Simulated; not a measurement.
**BP (F-43m): P_B, q = 0**

Wanted: the geometry of P_B at charge 0 in BP (F-43m), and the states that it brings. We take a cell of 64 host atoms with 1 B taken out and 1 P put in.

Method: plane-wave PAW DFT, HSE06; relaxation and single points of a defect supercell.

In doubt: the hybrid run may have settled on a false gap or state, so the values of those runs are not to be relied on; a hybrid run on one k-point, which bears on gaps, levels and energies.

## 1. Starting point

The cell holds 64 atoms: 31 B and 33 P. Cell: a = 8.981 Å, b = 8.981 Å, c = 8.981 Å, α = 90.0°, β = 90.0°, γ = 90.0°. It derives from BP (space group F-43m). Nearest the centre at fractional (0.500, 0.500, 0.500): P57 at 0.00 Å, P53 at 1.94 Å, P31 at 1.94 Å, P8 at 1.94 Å, P46 at 1.94 Å, B28 at 3.18 Å, B34 at 3.18 Å, B27 at 3.18 Å.

Screening for the image-charge correction: ε∞ = 9.30, ε0 = 9.45, computed on the host (DFPT, PBEsol, on the LDA cell), and a cell off the functional's own equilibrium shifts the ionic part.

The cell's shortest repeat is 9.0 Å.

The total moment is held at 2 μB.

## 2. Geometry, HSE06

Random displacements of about 0.05 Å break the site symmetry at the start, so that the relaxation can reach a distorted minimum if there is one. Forces are taken at the zone centre alone. The moment is locked at 2 μB to get this spin state; other moments, where tried, are runs of their own.

Input file q0_M2.relax_smeared/input.yaml:

```yaml
crystal:
  lattice:
    - [8.98063008, 0.0, 0.0]
    - [0.0, 0.0, -8.98063008]
    - [0.0, 8.98063008, 0.0]
  atoms:
    - { symbol: B, position: [0.0, 0.0, 0.0] }
    - { symbol: B, position: [0.0, 0.25, 0.25] }
    - { symbol: B, position: [0.25, 0.0, 0.25] }
    - { symbol: B, position: [0.25, 0.25, 0.0] }
    - { symbol: P, position: [0.125, 0.125, 0.375] }
    - { symbol: P, position: [0.125, 0.375, 0.125] }
    - { symbol: P, position: [0.375, 0.125, 0.125] }
    - { symbol: P, position: [0.375, 0.375, 0.375] }
    - { symbol: B, position: [0.0, 0.0, 0.5] }
    - { symbol: B, position: [0.0, 0.25, 0.75] }
    - { symbol: B, position: [0.25, 0.0, 0.75] }
    - { symbol: B, position: [0.25, 0.25, 0.5] }
    - { symbol: P, position: [0.125, 0.125, 0.875] }
    - { symbol: P, position: [0.125, 0.375, 0.625] }
    - { symbol: P, position: [0.375, 0.125, 0.625] }
    - { symbol: P, position: [0.375, 0.375, 0.875] }
    - { symbol: B, position: [0.0, 0.5, 0.0] }
    - { symbol: B, position: [0.0, 0.75, 0.25] }
    - { symbol: B, position: [0.25, 0.5, 0.25] }
    - { symbol: B, position: [0.25, 0.75, 0.0] }
    - { symbol: P, position: [0.125, 0.625, 0.375] }
    - { symbol: P, position: [0.125, 0.875, 0.125] }
    - { symbol: P, position: [0.375, 0.625, 0.125] }
    - { symbol: P, position: [0.375, 0.875, 0.375] }
    - { symbol: B, position: [0.0, 0.5, 0.5] }
    - { symbol: B, position: [0.0, 0.75, 0.75] }
    - { symbol: B, position: [0.25, 0.5, 0.75] }
    - { symbol: B, position: [0.25, 0.75, 0.5] }
    - { symbol: P, position: [0.125, 0.625, 0.875] }
    - { symbol: P, position: [0.125, 0.875, 0.625] }
    - { symbol: P, position: [0.375, 0.625, 0.625] }
    - { symbol: P, position: [0.375, 0.875, 0.875] }
    - { symbol: B, position: [0.5, 0.0, 0.0] }
    - { symbol: B, position: [0.5, 0.25, 0.25] }
    - { symbol: B, position: [0.75, 0.0, 0.25] }
    - { symbol: B, position: [0.75, 0.25, 0.0] }
    - { symbol: P, position: [0.625, 0.125, 0.375] }
    - { symbol: P, position: [0.625, 0.375, 0.125] }
    - { symbol: P, position: [0.875, 0.125, 0.125] }
    - { symbol: P, position: [0.875, 0.375, 0.375] }
    - { symbol: B, position: [0.5, 0.0, 0.5] }
    - { symbol: B, position: [0.5, 0.25, 0.75] }
    - { symbol: B, position: [0.75, 0.0, 0.75] }
    - { symbol: B, position: [0.75, 0.25, 0.5] }
    - { symbol: P, position: [0.625, 0.125, 0.875] }
    - { symbol: P, position: [0.625, 0.375, 0.625] }
    - { symbol: P, position: [0.875, 0.125, 0.625] }
    - { symbol: P, position: [0.875, 0.375, 0.875] }
    - { symbol: B, position: [0.5, 0.5, 0.0] }
    - { symbol: B, position: [0.5, 0.75, 0.25] }
    - { symbol: B, position: [0.75, 0.5, 0.25] }
    - { symbol: B, position: [0.75, 0.75, 0.0] }
    - { symbol: P, position: [0.625, 0.625, 0.375] }
    - { symbol: P, position: [0.625, 0.875, 0.125] }
    - { symbol: P, position: [0.875, 0.625, 0.125] }
    - { symbol: P, position: [0.875, 0.875, 0.375] }
    - { symbol: P, position: [0.5, 0.5, 0.5] }
    - { symbol: B, position: [0.5, 0.75, 0.75] }
    - { symbol: B, position: [0.75, 0.5, 0.75] }
    - { symbol: B, position: [0.75, 0.75, 0.5] }
    - { symbol: P, position: [0.625, 0.625, 0.875] }
    - { symbol: P, position: [0.625, 0.875, 0.625] }
    - { symbol: P, position: [0.875, 0.625, 0.625] }
    - { symbol: P, position: [0.875, 0.875, 0.875] }
  host:
    repeats: [2, 2, 2]
    atoms:
      - { symbol: B, position: [0.0, 0.0, 0.0] }
      - { symbol: B, position: [0.0, 0.5, 0.5] }
      # ... 6 more atoms of the perfect host
basis:
  ecutwfc: 420
  xc_grid: 2
hamiltonian:
  xc: hse06
kpoints:
  mp_grid: { grid: [1, 1, 1] }
magnetization:
  spin_polarized: true
  initial_magnetization: 2
  spin_locking: { lock_magnetization: hard }
scf:
  occupations: { method: fermi_dirac, width: 0.01 }
  max_iter: 60
output:
  forces: true
  charged_corrections:
    epsilon: 9.3
    static_epsilon: 9.45
    defect_position: [0.5, 0.5, 0.5]
relax:
  f_tol: 0.01
  max_steps: 80
  random_displacement: { amplitude: 0.05, seed: 1361 }
checkpoint:
  write: "../q0_M2.relax_smeared.run"
  compress: false
  write_wavefunctions: true
  write_every: 100000
```

On the command line:

```
$ dft run input.yaml --threads 4 --pin off --max-ram 11304MiB --backend cpu --events-out ev --progress --plain --runs-dir out
```

Numbers of over 12 decimals in the logs are rounded to 6 here.

What it wrote:

```text
[... repeated set-up lines and file paths are left out, and long positions are rounded to six places ...]
exact exchange: scf.exx.singularity resolves to wigner_seitz, which cuts the screened interaction at the faces of the exchange supercell's Wigner-Seitz cell, so that each pair interacts once, at the shortest of its separations (the periodic images that this [...]
Engine: dft, aarch64-unknown-linux-gnu
Pseudopotentials: kind: paw
Pseudopotential: B, paw, valence charge 3, recommended cutoff 420 eV (normal), B.paw
Pseudopotential: P, paw, valence charge 5, recommended cutoff 420 eV (normal), P.paw
Functional definition: HSE06
  parameter a = 0.25
  parameter omega = 0.11/bohr
  exchange = pbe_x - a*pbe_x_sr(omega) + a*exact_x_sr(omega)
  correlation = pbe_c
Crystal: 64 atoms, lattice volume = 724.303 Å³
Basis set: ecut = 420 eV, 14147 PW (Γ), exchange–correlation on 128×128×128 points (8 copies of the dense FFT grid, shifted against one another)
Bands: 194, of which v1, the nominal top of the filled ones, is band 129 counted from 1 (128 counted from 0)
Symmetry: 1 space group operations
k-points: 1
Non-local potential: B, projectors of the file, l = 0: 2, l = 1: 2, l = 2: 1
Non-local potential: P, projectors of the file, l = 0: 2, l = 1: 2, l = 2: 2
PAW form: soft (Blöchl's): semilocal exchange-correlation on the pseudo side does not see the compensation charge
PAW frozen core: B, regenerated for the run's functional, and the local potential with it (the file was generated under x = pbe(κ = 0.804, μ = 0.219515), c = pbe(β = 0.066725))
PAW frozen core: P, regenerated for the run's functional, and the local potential with it (the file was generated under x = pbe(κ = 0.804, μ = 0.219515), c = pbe(β = 0.066725))
PAW one-centre angular grid: B, 110 points (default); XC on 64 Gauss nodes
PAW one-centre angular grid: P, 110 points (default); XC on 64 Gauss nodes
Initial density: superposition of atomic densities (chi_scale 0.1, normalization cell)
Starting moments: Σ|m| = 2 μB on 64 of 64 sites
Initial wavefunctions: pseudopotential atomic-orbital guess
Functional: x = pbe(κ = 0.804, μ = 0.219515), c = pbe(β = 0.066725), warm-up for x = pbe(κ = 0.804, μ = 0.219515) + 0.25 (exact − pbe) at short range (hse, ω = 0.207870 Å⁻¹), c = pbe(β = 0.066725); [...]
iter 1 solved again at ethr=3.10e-2 eV; its pass at ethr=1.00e-1 eV (dr2=8.00e1 eV) is discarded
SCF iter   1: F=—  HF=-29808.915591 eV  |F-HF|=—  |Δ(HF+E_count)|=         —  Δρ=4.99e-2 (↑4.88e-2 ↓4.99e-2)  dr2=7.98e1  dr2_m=1.15e-2  M=2.000 μB ∫|m|=2.000 μB  β_m=0.30  ethr=3.10e-2  ⟨swp⟩=2.0  Hψ=2279  notcnv=0
preconditioner: auto → Kerker (q_TF=auto, 2.297 Å⁻¹)  [metal: Δε(μ)=0.014 eV  Ē_g=11.182 eV  σ=0.010 eV  W_gap=0.34  n_scr=146 (ndim 8)  ℏωp=22.2 eV  f_vac=0.000  D(μ)=48.05/eV (n_scr^D=484)]
spin=Collinear: Kerker preconditioning applied to the charge; magnetization (m = ρ↑ − ρ↓) channel mixes plain (no charge-response kernel on spin).
SCF iter   2: F=—  HF=-29794.969745 eV  |F-HF|=—  |Δ(HF+E_count)|=    1.39e1  Δρ=3.51e-2 (↑3.43e-2 ↓3.51e-2)  dr2=3.91e1  dr2_m=7.37e-3  M=2.000 μB ∫|m|=2.003 μB  β_m=0.63  ethr=3.09e-2  ⟨swp⟩=2.0  Hψ=776  notcnv=0
iter 3 solved again at ethr=5.46e-4 eV; its pass at ethr=1.51e-2 eV (dr2=1.41e0 eV) is discarded
SCF iter   3: F=—  HF=-29783.043270 eV  |F-HF|=—  |Δ(HF+E_count)|=    1.19e1  Δρ=6.60e-3 (↑6.50e-3 ↓6.60e-3)  dr2=1.59e0  dr2_m=2.19e-3  M=2.000 μB ∫|m|=2.045 μB  β_m=0.81  ethr=5.46e-4  ⟨swp⟩=7.5  Hψ=1916  notcnv=0  defer=15
SCF iter   4: F=—  HF=-29782.843441 eV  |F-HF|=—  |Δ(HF+E_count)|=   2.00e-1  Δρ=1.38e-3 (↑1.38e-3 ↓1.32e-3)  dr2=3.90e-2  dr2_m=2.89e-4  M=2.000 μB ∫|m|=2.081 μB  β_m=0.87  ethr=5.46e-4  ⟨swp⟩=5.0  Hψ=926  notcnv=0  defer=6
SCF iter   5: F=—  HF=-29782.866312 eV  |F-HF|=—  |Δ(HF+E_count)|=   2.29e-2  Δρ=6.02e-4 (↑6.02e-4 ↓4.66e-4)  dr2=6.71e-3  dr2_m=2.31e-4  M=2.000 μB ∫|m|=2.087 μB  β_m=0.93  ethr=1.51e-5  ⟨swp⟩=9.5  Hψ=1286  notcnv=0  defer=3
SCF iter   6: F=—  HF=-29782.872950 eV  |F-HF|=—  |Δ(HF+E_count)|=   6.64e-3  Δρ=2.37e-4 (↑2.37e-4 ↓1.01e-4)  dr2=1.26e-3  dr2_m=6.60e-5  M=2.000 μB ∫|m|=2.094 μB  β_m=0.97  ethr=2.60e-6  ⟨swp⟩=5.0  Hψ=995  notcnv=0  defer=2
SCF iter   7: F=—  HF=-29782.873182 eV  |F-HF|=—  |Δ(HF+E_count)|=   2.32e-4  Δρ=9.71e-5 (↑9.71e-5 ↓4.27e-5)  dr2=3.35e-4  dr2_m=1.02e-5  M=2.000 μB ∫|m|=2.097 μB  β_m=0.98  ethr=4.89e-7  ⟨swp⟩=3.5  Hψ=841  notcnv=0
SCF iter   8: F=—  HF=-29782.873188 eV  |F-HF|=—  |Δ(HF+E_count)|=   5.95e-6  Δρ=2.76e-5 (↑2.76e-5 ↓1.84e-5)  dr2=2.04e-5  dr2_m=1.15e-6  M=2.000 μB ∫|m|=2.099 μB  β_m=0.99  ethr=1.30e-7  ⟨swp⟩=5.0  Hψ=937  notcnv=0  defer=1
SCF iter   9: F=—  HF=-29782.873195 eV  |F-HF|=—  |Δ(HF+E_count)|=   6.42e-6  Δρ=1.19e-5 (↑1.19e-5 ↓5.66e-6)  dr2=1.84e-6  dr2_m=2.49e-7  M=2.000 μB ∫|m|=2.099 μB  β_m=1.00  ethr=7.90e-9  ⟨swp⟩=3.0  Hψ=838  notcnv=0
SCF iter  10: F=—  HF=-29782.873196 eV  |F-HF|=—  |Δ(HF+E_count)|=   1.11e-6  Δρ=5.45e-6 (↑5.45e-6 ↓1.71e-6)  dr2=4.88e-7  dr2_m=4.78e-8  M=2.000 μB ∫|m|=2.099 μB  β_m=1.00  ethr=7.12e-10  ⟨swp⟩=3.5  Hψ=895  notcnv=0
SCF iter  11: F=—  HF=-29782.873196 eV  |F-HF|=—  |Δ(HF+E_count)|=   1.11e-7  Δρ=1.51e-6 (↑1.51e-6 ↓8.48e-7)  dr2=6.58e-8  dr2_m=3.05e-9  M=2.000 μB ∫|m|=2.099 μB  β_m=1.00  ethr=1.89e-10  ⟨swp⟩=3.0  Hψ=857  notcnv=0
SCF iter  12: F=—  HF=-29782.873196 eV  |F-HF|=—  |Δ(HF+E_count)|=   1.33e-8  Δρ=5.17e-7 (↑5.17e-7 ↓2.47e-7)  dr2=5.89e-9  dr2_m=3.74e-10  M=2.000 μB ∫|m|=2.099 μB  β_m=1.00  ethr=2.55e-11  ⟨swp⟩=3.5  Hψ=796  notcnv=0
SCF iter  13: F=—  HF=-29782.873196 eV  |F-HF|=—  |Δ(HF+E_count)|=   1.90e-9  Δρ=2.09e-7 (↑2.09e-7 ↓9.71e-8)  dr2=1.28e-9  dr2_m=5.40e-11  M=2.000 μB ∫|m|=2.099 μB  β_m=1.00  ethr=2.28e-12  ⟨swp⟩=3.0  Hψ=850  notcnv=0
SCF iter  14: F=-29782.873196 eV  HF=-29782.873196 eV  |F-HF|=5.82e-11  |Δ(HF+E_count)|=  1.24e-10  Δρ=7.94e-8 (↑7.94e-8 ↓4.20e-8)  dr2=1.81e-10  dr2_m=8.45e-12  M=2.000 μB ∫|m|=2.099 μB  ethr=1.34e-12 (applied; sched 1.00e-12)  ⟨swp⟩=3.0  Hψ=698  notcnv=0
SCF 1 converged in 14 iterations: F = -29782.873196 eV  dr2 = 1.81e-10
  greatest PAW one-centre occupation: 0.804 electrons in one spin orbital (limit 2), on the P atom at site 56 (counted from 0), in its partial waves of l = 0
the semilocal start has a gap of 0.051 eV: under exact exchange another state, often on complex orbitals, can lie lower than the one that it leads to. A single point with scf.lower_state_search: full and scf.eigensolver.gamma_real: false can look for it
Initial density: handed on by an earlier stage of this run
Starting moments: Σ|m| = 2 μB on 64 of 64 sites; this step starts from the density that it was given
[...]
SCF iter   3: F=—  HF=-29809.523041 eV  |F-HF|=—  |Δ(HF+E_count)|=   1.23e-5  Δρ=6.11e-5 (↑6.11e-5 ↓5.04e-5)  dr2=5.66e-5  dr2_m=5.17e-6  M=2.000 μB ∫|m|=2.188 μB  β_m=0.45  ethr=4.50e-8  ⟨swp⟩=4.0  Hψ=758  notcnv=0
SCF iter   4: F=—  HF=-29809.523044 eV  |F-HF|=—  |Δ(HF+E_count)|=   3.06e-6  Δρ=4.07e-5 (↑4.07e-5 ↓2.55e-5)  dr2=1.60e-5  dr2_m=3.33e-6  M=2.000 μB ∫|m|=2.188 μB  β_m=0.53  ethr=2.05e-8  ⟨swp⟩=3.5  Hψ=684  notcnv=0
SCF iter   5: F=—  HF=-29809.523052 eV  |F-HF|=—  |Δ(HF+E_count)|=   7.70e-6  Δρ=2.46e-5 (↑2.46e-5 ↓1.51e-5)  dr2=7.86e-6  dr2_m=1.48e-6  M=2.000 μB ∫|m|=2.188 μB  β_m=0.58  ethr=5.26e-9  ⟨swp⟩=3.5  Hψ=773  notcnv=0
SCF iter   6: F=—  HF=-29809.523056 eV  |F-HF|=—  |Δ(HF+E_count)|=   4.74e-6  Δρ=1.29e-5 (↑1.29e-5 ↓6.97e-6)  dr2=2.65e-6  dr2_m=4.92e-7  M=2.000 μB ∫|m|=2.188 μB  β_m=0.59  ethr=2.53e-9  ⟨swp⟩=3.5  Hψ=820  notcnv=0
SCF iter   7: F=—  HF=-29809.523058 eV  |F-HF|=—  |Δ(HF+E_count)|=   1.77e-6  Δρ=6.53e-6 (↑6.53e-6 ↓3.45e-6)  dr2=8.22e-7  dr2_m=1.35e-7  M=2.000 μB ∫|m|=2.188 μB  β_m=0.59  ethr=8.68e-10  ⟨swp⟩=4.0  Hψ=843  notcnv=0
SCF iter   8: F=—  HF=-29809.523059 eV  |F-HF|=—  |Δ(HF+E_count)|=   5.29e-7  Δρ=3.75e-6 (↑3.75e-6 ↓2.15e-6)  dr2=5.28e-7  dr2_m=3.96e-8  M=2.000 μB ∫|m|=2.188 μB  β_m=0.52  ethr=2.84e-10  ⟨swp⟩=4.0  Hψ=811  notcnv=0
iter 9 solved again at ethr=1.19e-11 eV; its pass at ethr=1.88e-10 eV (dr2=3.08e-8 eV) is discarded
SCF iter   9: F=-29809.523059 eV  HF=-29809.523059 eV  |F-HF|=2.13e-9  |Δ(HF+E_count)|=   7.51e-8  Δρ=1.96e-6 (↑1.96e-6 ↓1.02e-6)  dr2=4.19e-8  dr2_m=1.18e-8  M=2.000 μB ∫|m|=2.188 μB  ethr=1.19e-11  ⟨swp⟩=2.5  Hψ=1384  notcnv=0
SCF 22 converged in 9 iterations: F = -29809.523059 eV  dr2 = 4.19e-8
  Residual-converged pass: ⟨swp⟩=2.0  Hψ=400  notcnv=0  max |occ|·‖R‖ = 6.6e-6 eV (tolerance 6.7e-6 eV)  dr2=4.18e-8  dr2_m=1.18e-8  dr2_onsite=7.37e-10  max |Δocc| = 2.8e-21
hybrid outer 1: dexx = +1.280e-3 eV, tail = 1.93e-7 eV
SCF iter   1: F=—  HF=-29809.523053 eV  |F-HF|=—  |Δ(HF+E_count)|=         —  Δρ=2.46e-6 (↑2.46e-6 ↓1.13e-6)  dr2=6.07e-8  dr2_m=1.68e-8  M=2.000 μB ∫|m|=2.188 μB  β_m=0.30  ethr=3.74e-10  ⟨swp⟩=10.0  Hψ=1305  notcnv=0
SCF iter   2: F=—  HF=-29809.523053 eV  |F-HF|=—  |Δ(HF+E_count)|=   1.37e-8  Δρ=2.01e-6 (↑2.01e-6 ↓8.98e-7)  dr2=1.87e-8  dr2_m=1.17e-8  M=2.000 μB ∫|m|=2.188 μB  β_m=0.42  ethr=2.18e-11  ⟨swp⟩=3.0  Hψ=716  notcnv=0
SCF iter   3: F=—  HF=-29809.523053 eV  |F-HF|=—  |Δ(HF+E_count)|=   1.84e-8  Δρ=1.41e-6 (↑1.41e-6 ↓6.28e-7)  dr2=8.14e-9  dr2_m=6.26e-9  M=2.000 μB ∫|m|=2.188 μB  β_m=0.65  ethr=6.56e-12  ⟨swp⟩=3.5  Hψ=746  notcnv=0
SCF iter   4: F=-29809.523053 eV  HF=-29809.523053 eV  |F-HF|=3.23e-9  |Δ(HF+E_count)|=   2.10e-8  Δρ=4.84e-7 (↑4.84e-7 ↓3.08e-7)  dr2=5.58e-9  dr2_m=7.44e-10  M=2.000 μB ∫|m|=2.188 μB  ethr=2.68e-12  ⟨swp⟩=4.0  Hψ=913  notcnv=0
SCF 23 converged in 4 iterations: F = -29809.523053 eV  dr2 = 5.58e-9
  Residual-converged pass: ⟨swp⟩=2.0  Hψ=500  notcnv=0  max |occ|·‖R‖ = 1.2e-6 eV (tolerance 1.5e-6 eV)  dr2=5.61e-9  dr2_m=7.43e-10  dr2_onsite=5.93e-11  max |Δocc| = 1.7e-22
hybrid outer 2: dexx = +6.698e-8 eV, tail = 1.28e-8 eV, Δε = 2.66e-5 eV (about 8.12e-6 eV left of the loop's levels), ΔF = 4.20e-4 eV/Å (tail 6.76e-4)
the filled states extend beyond the cell (their overlap across the Brillouin zone is 0.195, against 0 in a metal and nearly 1 for localised states). With one k-point a hybrid's gap, moments and forces can then be wrong. [...]
this state was not tested for a lower state beside it, because the functional holds exact exchange (a hybrid, or Hartree-Fock), whose exchange loop this test does not read (fock_operator); [...]
relax step   9: F+E_penalty+E_count = -29809.52305288 eV  Δ(F+E_penalty+E_count) = -2.554e-4 eV  max|allowed force component| = 5.541e-3 eV/Å  Δτ_max = 0.0042 Å  (13 SCF iters, accepted)
hybrid SCF converged: 2 outer / 13 inner (+0 warm-up), last move |dexx| = 6.70e-8 eV, tail = 1.28e-8 eV
Magnetization: 2.0000 μB (130.0000 up, 128.0000 down)
Absolute magnetization: 2.1938 μB (∫|ρ↑−ρ↓|, with the PAW one-centre terms)
Spin contamination: 0.0052 ħ² per cell (⟨S²⟩ above its minimum at these occupations)
Per-site moments (μB) at R_I (Å): [(0.00555809, 0.803935), (0.00132502, 0.800752), (0.00132212, 0.800745), [... 61 left out ...]
Free energy (F): -29809.523053 eV
Harris-Foulkes:  -29809.523053 eV  (|F-HF|=3.23e-9)
Internal energy: -29809.523053 eV  (E = F + TS)
E sigma→0 (E₀):  -29809.523053 eV
Fermi energy:    10.934153 (↑ 11.119037, ↓ 10.213848) eV
--- Per-component energies (eV) ---
  E_band       = 557.623731
  E_kinetic    = 4003.744009
  E_local      = -2085.868861  (includes V_loc(G=0)·N_el)
  E_nonlocal   = 1445.115790
  E_hartree    = 542.361776
  E_xc         = -2523.420387
  E_vxc        = -2655.717362  (∫ρ·V_xc dr)
  E_exx        = -448.802394  (= α·E_x^exact, valence–valence)
  E_paw        = -21367.416474  (= ΣΔE_a)
  E_vpaw       = -336.768630  (= ΣTr[D̂ρ^β])
  E_aug_tail   = 0.000019  (compensation charges beyond the density's cutoff)
  E_ewald      = -9372.350761
  E_core_change = -2.885770  (= ΣΔE_core)
  E_smearing   = -0.000000  (= −TS)
  E_closure    = -0.000000  (closes the sum)
  Σ components = -29809.523053   (vs F -29809.523053, Δ=-3.64e-12)
--- Forces (eV/Å), atoms counted from 1 ---
  atom   1  B     -0.00121501    -0.00045359    -0.00107408
  atom   2  B      0.00040455    -0.00044616    -0.00040561
  [... 5 atoms left out ...]
  atom   8  P      0.00055528    -0.00508432     0.00137725
  [... 3 atoms left out ...]
  atom  12  B      0.00036812     0.00090034    -0.00145818
  [... 6 atoms left out ...]
  atom  19  B      0.00005621     0.00098408    -0.00013918
  [... 7 atoms left out ...]
  atom  27  B      0.00114012    -0.00119341     0.00028703
  [... 3 atoms left out ...]
  atom  31  P      0.00041826     0.00297268    -0.00448407
  [... 10 atoms left out ...]
  atom  42  B     -0.00073870    -0.00089069    -0.00070174
  [... 3 atoms left out ...]
  atom  46  P      0.00247058     0.00186160     0.00054486
  [... 6 atoms left out ...]
  atom  53  P     -0.00470877     0.00463830     0.00554065
  [... 3 atoms left out ...]
  atom  57  P      0.00513432    -0.00539819    -0.00431945
  [... 2 atoms left out ...]
  atom  60  B      0.00023133    -0.00105653    -0.00033977
  [... 4 atoms left out ...]
  max |Σ_I F_I| component: 1.99e-5 eV/Å
--- Band table (eV) ---
  k-point 0 ↑: bands = ["-8.2356", "-6.9731", "-6.4727", "-6.4726", [... 168 left out ...] "15.1923", "15.5797", "15.5923", "15.5923"]
  k-point 0 ↓: bands = ["-8.1316", "-6.8369", "-6.4018", "-6.4018", [... 168 left out ...] "15.2647", "15.6945", "15.6945", "15.7244"]
  guard bands above this table: 18 of the run's 194 bands. The solve was not asked for them (output.publish_guard_bands: true or output.eigenvalues: true publishes all)
--- Relaxed structure (9 steps of the walk, 7 accepted, 0 SCFs on fresh bases) ---
  F+E_penalty+E_count = -29809.52305288 eV   max|allowed force component| = 5.541e-3 eV/Å
  atoms:
    - { symbol: B, position: [-0.000100, 0.000243, -0.000917] }
    - { symbol: B, position: [-0.000503, 0.249992, 0.249222] }
    [... 5 atoms left out ...]
    - { symbol: P, position: [0.360921, 0.361294, 0.359469] }
    [... 3 atoms left out ...]
    - { symbol: B, position: [0.247544, 0.247900, 0.499802] }
    [... 6 atoms left out ...]
    - { symbol: B, position: [0.247454, 0.501204, 0.245716] }
    [... 7 atoms left out ...]
    - { symbol: B, position: [0.247538, 0.499534, 0.751421] }
    [... 3 atoms left out ...]
    - { symbol: P, position: [0.360909, 0.639882, 0.638026] }
    [... 10 atoms left out ...]
    - { symbol: B, position: [0.499164, 0.247913, 0.751418] }
    [... 3 atoms left out ...]
    - { symbol: P, position: [0.639517, 0.361289, 0.638024] }
    [... 6 atoms left out ...]
    - { symbol: P, position: [0.637913, 0.638273, 0.361066] }
    [... 3 atoms left out ...]
    - { symbol: P, position: [0.493130, 0.493515, 0.505824] }
    [... 2 atoms left out ...]
    - { symbol: B, position: [0.752276, 0.752638, 0.500224] }
    [... 4 atoms left out ...]
```

Wall time 16 min (4 threads of Arm Neoverse V1, shared host); peak memory 2 GiB.

(Continued in part 2 of 2.)

[Logs are printed without paths, hosts, clocks, repeated set-up lines and the standing remarks that a program may print on its own settings, such as how far it seeks lower states.]

[Hosts, paths, dates, database ids (printed as entryN), source tags and the programs' standing remarks are cut or masked in the printed files.]

[A defect's name tells the site on which it was built; relaxed atoms can leave that site.]

[For some hosts the program warned that the k-mesh of the response run may be too coarse for force constants and the static dielectric constant; such warnings are not shown here.]
